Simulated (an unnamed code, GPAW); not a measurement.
# Mg3SbP (model structure): plasmons and their dispersion

Wanted: the plasmon energy of Mg3SbP (model structure) and how it moves with q. The structure is a model built here, which may or may not match a known phase. It was built so: All Ca replaced by Mg and N replaced by P in the Pm-3m structure of Ca3SbN. The cell is first relaxed with the unnamed code.

Program: GPAW 26.7.0. Level of theory: DFT, PBE, plane-wave PAW (GPAW data sets), scalar-relativistic, RPA, finite momentum transfer. Results are calculated unless marked as measured.

**1. Starting point**

Symmetry: Pm-3m, No. 221, cubic system. Conventional cell: a = 4.446 Å, b = 4.446 Å, c = 4.446 Å, α = 90.00°, β = 90.00°, γ = 90.00°. Nearest to Sb lie 6 Mg at 2.22 Å. Nearest to P lie 12 Mg at 3.14 Å. Mg has 2 Sb at 2.22 Å and 4 P at 3.14 Å and 8 Mg at 3.14 Å nearest. All Ca replaced by Mg and N replaced by P in the Pm-3m structure of Ca3SbN. Farther neighbours are not listed.

**2. Relaxation**

The structure was built or cut out here, so it is relaxed before any spectrum is computed.

This step: DFT, PBE, plane-wave PAW, default files, scalar-relativistic, relaxation (unnamed code).

Input file input.yaml:

```yaml
crystal:
  lattice:
    - [4.44564524, 0.0, 0.0]
    - [0.0, 4.44564524, 0.0]
    - [0.0, 0.0, 4.44564524]
  atoms:
    - { symbol: Sb, position: [0.5, 0.5, 0.5] }
    - { symbol: P, position: [0.0, 0.0, 0.0] }
    - { symbol: Mg, position: [0.5, 0.5, 0.0] }
    - { symbol: Mg, position: [0.5, 0.0, 0.5] }
    - { symbol: Mg, position: [0.0, 0.5, 0.5] }
kpoints:
  mp_grid: { grid: [5, 5, 5] }
scf:
  occupations: { method: fermi_dirac, width: 0.05 }
hamiltonian:
  xc: pbe
output:
  forces: true
  stress: true
relax:
  f_tol: 0.02
  max_steps: 50
  cell: {}
```

Launch:

```
$ dft run input.yaml --threads 1 --pin off --max-ram 4096MiB --backend cpu --events-out ev --progress --plain --runs-dir out
```

Numbers of over 12 decimals in the logs are rounded to 6 here.

Log:

```text
Engine: dft, aarch64-unknown-linux-gnu
Pseudopotentials: kind: paw
Pseudopotential: Sb, paw, valence charge 15, recommended cutoff 420 eV (normal), Sb.paw
Pseudopotential: P, paw, valence charge 5, recommended cutoff 420 eV (normal), P.paw
Pseudopotential: Mg, paw, valence charge 10, recommended cutoff 420 eV (normal), Mg.paw
Functional definition: PBE
  parameter kappa = 0.804
[...]
F+E_penalty+E_count = -13009.69187370 eV   max|allowed force component| = 4.715e-29 eV/Å   (the final SCF, on the basis selected at the relaxed cell)
  cell:  # Å, volume = 141.5153 Å³
    - [5.211160, 0, 0]
    - [0, 5.211160, 0]
    - [0, 0, 5.211160]
  atoms:
    - { symbol: Sb, position: [0.5, 0.5, 0.5] }
    - { symbol: P, position: [0, 0, 0] }
    - { symbol: Mg, position: [0.5, 0.5, 0] }
    - { symbol: Mg, position: [0.5, 0, 0.5] }
    - { symbol: Mg, position: [0, 0.5, 0.5] }
[key lines of the parts left out:]
SCF converged after 6 iterations
Free energy (F): -13009.691874 eV
Fermi energy:    5.113711 eV
P = ⅓ Tr σ = 0.0059 GPa (0.059 kbar)
```

Wall time 20 s (1 thread of Arm Neoverse V1, shared host); peak memory 0.38 GiB.

The steps of the relaxation:

```csv
step,energy less that of the first step (eV),largest force component (eV/Å),pressure (GPa),volume (Å³)
1,0.0000,0.0000,46.68,87.86
2,-2.9012,0.0000,24.42,101.35
3,-4.4592,0.0000,10.61,116.16
4,-5.0268,0.0000,2.46,130.80
5,-5.0707,0.0000,-0.21,137.35
6,-5.0711,0.0000,0.00,136.80
7*,-5.1763,0.0000,1.29,136.80
8,-5.1933,0.0000,0.33,140.25
9,-5.1945,0.0000,0.01,141.52
10*,-5.1948,0.0000,0.01,141.52
```

Relaxation steps marked * repeat the geometry before them on a plane-wave basis chosen anew for their cell, so energy and pressure can jump there.

Forces are held to the 48 operations that the run works with; a distortion that breaks them can't arise in this run.

| cell as run | before | after | change |
| --- | --- | --- | --- |
| a (Å) | 4.446 | 5.211 | +17.2 % |
| b (Å) | 4.446 | 5.211 | +17.2 % |
| c (Å) | 4.446 | 5.211 | +17.2 % |
| volume (Å³/atom) | 17.57 | 28.30 | +61.1 % |

The relaxed structure:

```
Sb P Mg
1.0
     5.21116    0.00000    0.00000
     0.00000    5.21116    0.00000
     0.00000    0.00000    5.21116
Sb P Mg
1 1 3
Direct
  0.50000 0.50000 0.50000
  0.00000 0.00000 0.00000
  0.50000 0.50000 0.00000
  0.50000 0.00000 0.50000
  0.00000 0.50000 0.50000
```

The relaxation ends with a pressure of 0.01 GPa.

**3. Ground state**

First the ground state: is it a metal or has it a gap?

This step: DFT, PBE, plane-wave PAW (GPAW data sets), scalar-relativistic, ground state (GPAW 26.7.0).

Input file gs.py:

```python
from ase import Atoms
from ase.dft.bandgap import bandgap
from gpaw import GPAW, PW, FermiDirac

atoms = Atoms(['Sb', 'P', 'Mg', 'Mg', 'Mg'],
              cell=[[5.211160087700, 0.000000000000, 0.000000000000],
                    [0.000000000000, 5.211160087700, 0.000000000000],
                    [0.000000000000, 0.000000000000, 5.211160087700]],
              scaled_positions=[[0.500000000000, 0.500000000000, 0.500000000000],
                                [1.000000000000, 1.000000000000, 0.000000000000],
                                [0.500000000000, 0.500000000000, 1.000000000000],
                                [0.500000000000, 0.000000000000, 0.500000000000],
                                [1.000000000000, 0.500000000000, 0.500000000000]],
              pbc=[True, True, True])
atoms.calc = GPAW(mode=PW(500), xc='PBE', kpts={'size': (5, 5, 5), 'gamma': True},
                  occupations=FermiDirac(0.05), maxiter=150, txt='gs.txt')
print('energy (eV)', atoms.get_potential_energy())
print('Fermi level (eV)', atoms.calc.get_fermi_level())
print('valence electrons', atoms.calc.get_number_of_electrons())
print('gap (eV)', bandgap(atoms.calc, output=None)[0])
print('direct gap (eV)', bandgap(atoms.calc, direct=True, output=None)[0])
atoms.calc.write('gs.gpw')
```

Launch:

```
$ OMP_NUM_THREADS=1 python gs.py
```

Log:

```text
__  _  _
 | _ |_)|_||  |
 |__||  | ||/\| - 26.7.0

Versions:
  Python: 3.12.14
  ASE:    3.29.0
  Numpy:  2.5.5
  Scipy:  1.18.1
  Libxc:  7.0.0

Input parameters:
  mode=PW(ecut=500.0),
  kpts=MonkhorstPack(size=(5, 5, 5), gamma=True),
  maxiter=150,
  occupations=Occupations(name='fermi-dirac', width=0.05, fixmagmom=False),
  xc=XC(name='PBE')

Diagonalizing LCAO Hamiltonian
Converting LCAO to pw mode
[...]
|         17 |        -7.556 |     2.000 |
|         18 |        -4.793 |     2.000 |
[...]
|         32 |         9.620 |     0.000 |
|         33 |         9.620 |     0.000 |

Gap: 0.061 eV
Transition (v -> c):
  (s=0, k=0, n=24, [0.00, 0.00, 0.00]) -> (s=0, k=0, n=25, [0.00, 0.00, 0.00])
No difference between direct/indirect transitions

--- standard output ---
energy (eV) -12.721788
Fermi level (eV) 3.295042
valence electrons 50.0
gap (eV) 0.060534
direct gap (eV) 0.060534
[key lines of the parts left out:]
Converged in 10 steps
Free energy:     -12.726365
dipole moment: (-21.636571, -21.636571, -21.636571)  # |e|*Ang
```

This step gave:

* energy: -12.72 eV
* Fermi energy: 3.295 eV
* electrons: 50

The gap, 0.06 eV, is so small that the occupations stay smeared.

**4. Bands for the response**

The response needs many more empty bands than the density does.

This step: DFT, PBE, plane-wave PAW (GPAW data sets), scalar-relativistic, bands at fixed density (GPAW 26.7.0).

Input file nscf.py:

```python
from ase.dft.bandgap import bandgap
from gpaw import GPAW, FermiDirac

calc = GPAW('gs.gpw').fixed_density(kpts={'size': (6, 6, 6), 'gamma': True}, nbands=77, convergence={'bands': 71},
                                    occupations=FermiDirac(0.05), txt='nscf.txt')
print('gap (eV)', bandgap(calc, output=None)[0])
print('direct gap (eV)', bandgap(calc, direct=True, output=None)[0])
print('top band over the Fermi level (eV)', min(calc.get_eigenvalues(kpt=k)[70] for k in range(len(calc.get_ibz_k_points()))) - calc.get_fermi_level())
calc.write('full.gpw', mode='all')
```

Launch:

```
$ OMP_NUM_THREADS=1 python nscf.py
```

Log:

```text
Diagonalizing LCAO Hamiltonian
Converting LCAO to pw mode
convergence criteria:
- Maximum integral of absolute [eigenst]ate change: 4e-08 eV^2 / valence electron
maximum number of iterations: 150

SCF iterations
|iter     |      energy | eigst |  dens |
|iter:   1||             | +3.39 |       |
|iter:   2||             | +2.41 |       |
|iter:   3||             | +1.73 |       |
[...]
|iter:  30||             | -6.99 |       |
|iter:  31||             | -7.23 |       |
|iter:  32||             | -7.46c|       |
SCF steps: 32
  __  _  _
 | _ |_)|_||  |
 |__||  | ||/\| - 26.7.0

Versions:
  Python: 3.12.14
  ASE:    3.29.0
  Numpy:  2.5.5
  Scipy:  1.18.1
  Libxc:  7.0.0

Input parameters:
  mode=PW(ecut=500.0),
  convergence={'bands': 71},
  gpts=array([27, 27, 27]),
  kpts=MonkhorstPack(size=(6, 6, 6), gamma=True),
  maxiter=150,
  nbands=77,
  occupations=Occupations(name='fermi-dirac', width=0.05, fixmagmom=False),
  parallel={},
  xc=XC(name='PBE')

--- standard output ---
gap (eV) 0.060534
direct gap (eV) 0.060534
top band over the Fermi level (eV) 21.196106
```

**5. Loss at finite momentum**

The inverse dielectric function at finite momentum is what electrons and inelastic X-rays measure.

This step: DFT, PBE, plane-wave PAW (GPAW data sets), scalar-relativistic, RPA, finite momentum transfer (GPAW 26.7.0).

Input file eels.py:

```python
import numpy as np
from gpaw.response.df import DielectricFunction

df = DielectricFunction('full.gpw', frequencies={'type': 'nonlinear', 'domega0': 0.03, 'omega2': 8},
                        ecut=60,
                        eta=0.2,
                        nbands=71,
                        txt='df.txt')
for i, q_c in enumerate([[0.1666666667, 0.0000000000, 0.0000000000], [0.3333333333, 0.0000000000, 0.0000000000], [0.5000000000, 0.0000000000, 0.0000000000]]):
    df.get_eels_spectrum(xc='RPA', q_c=np.array(q_c), filename=f'eels_{i}.csv')
```

Launch:

```
$ OMP_NUM_THREADS=1 python eels.py
```

Log:

```text
Using integrator: PointIntegrator
NonLinearFrequencyDescriptor(from 0.000 to 100.485 eV, 541 points)
Nonperiodic BCs:  [False False False]
Using integrator: PointIntegrator
NonLinearFrequencyDescriptor(from 0.000 to 100.485 eV, 541 points)
Nonperiodic BCs:  [False False False]
Using integrator: PointIntegrator

Calculating chi0 body with:
    Ground state adapter containing:
    Number of spins: 1
    Number of kpoints: 216
    Number of irreducible kpoints: 20
    Number of completely occupied states: 22
    Number of partially occupied states: 28

    Linear response parametrization:
    q_c: [0.1666666667, 0.0, 0.0]
    Number of frequency points: 541
    Planewave cutoff: 60.0
    Number of bands: 71
    Number of planewaves: 155
    Broadening (eta): 0.2

Integrating chi0 body.

Symmetries of q_c:
    Direct symmetries (Uq -> q): 8
    Indirect symmetries (TUq -> q): 0
In total 8 allowed symmetries.

60 groups of equivalent kpoints. 72.222222% reduction.

Integral kind: spectral function
```

Numbers from this step:

| Property | Result |
| --- | --- |
| centre of weight of the strongest loss peak in the window | 12.42 eV |

The momentum lies along (1.00, 0.00, 0.00); shown as far as the bands summed reach, 21 eV; sum at mesh points, not converged in k. The loss function −Im 1/ε(q,E) by energy loss; read off at these points:

```
energy loss (eV)  q = 0.20 Å⁻¹  q = 0.40 Å⁻¹  q = 0.60 Å⁻¹
            0.00             0             0             0
            0.50        0.0137        0.0115       0.00854
            1.00        0.0190        0.0130        0.0132
            1.50        0.0351        0.0285        0.0228
            2.00        0.0493        0.0442        0.0377
            2.50        0.0909        0.0629        0.0518
            3.00        0.0966        0.0910        0.0895
            3.50         0.106         0.101         0.105
            4.00         0.141         0.138         0.116
            4.50         0.158         0.222         0.210
            5.00         0.154         0.235         0.252
            5.50         0.277         0.280         0.266
            6.00         0.313         0.280         0.250
            6.50         0.319         0.261         0.280
            7.00         0.359         0.272         0.312
            7.50         0.407         0.376         0.383
            8.00         0.466         0.449         0.439
            8.50         0.432         0.506         0.498
            9.00         0.606         0.696         0.539
            9.50          1.00         0.811         0.595
           10.00          1.41         0.930         0.855
           10.50          1.31          1.22          1.01
           11.00          1.94          1.69          1.20
           11.50          2.24          1.71          1.13
           11.63          2.25          1.78          1.13
           12.00          2.10          1.66          1.19
           12.50          2.01          1.87          1.51
           12.83          2.31          2.03          1.73
           13.00          2.27          2.04          1.71
           13.50          2.15          2.13          1.84
           14.00          1.76          1.97          1.99
           14.13          1.61          1.95          2.02
           14.50          1.47          1.70          1.77
           15.00          1.12          1.33          1.55
           15.50         0.877         0.968          1.17
           16.00         0.820         0.909          1.13
           16.50         0.746         0.841          1.08
           17.00         0.660         0.695         0.881
           17.50         0.556         0.643         0.745
           18.00         0.546         0.581         0.695
           18.50         0.569         0.621         0.738
           19.00         0.527         0.560         0.689
           19.50         0.436         0.562         0.641
           20.00         0.408         0.431         0.500
           20.50         0.365         0.359         0.367
           21.00         0.335         0.352         0.333
```

**6. Results**

```json
{
 "centre of weight of the strongest loss peak in the window (loss at finite momentum, q = 0.20 per Å)": "12.4 eV"
}
```

**Reading.** At q = 0.20 Å⁻¹ the loss function has distinct maxima near 10.1 eV, 11.6 eV, 12.8 eV and 13.5 eV. Loss at finite momentum: the centre of weight of the main loss peak, taken over the points above half height, moves from 12.4 eV at q = 0.20 Å⁻¹ to 13.7 eV at 0.60 Å⁻¹. Heights and fine structure depend on the k-mesh and the broadening typed. Spin-orbit coupling is left out although heavy atoms are present. The window ends at 21 eV, and stronger loss can lie above it. 

[Machine, clock and banner lines and Python warnings are left out of the logs.]

[Logs are printed without paths, hosts, clocks, repeated set-up lines and the standing remarks that a program may print on its own settings, such as how far it seeks lower states.]

[Hosts, paths, dates, database ids (printed as entryN), source tags and the programs' standing remarks are cut or masked in the printed files.]
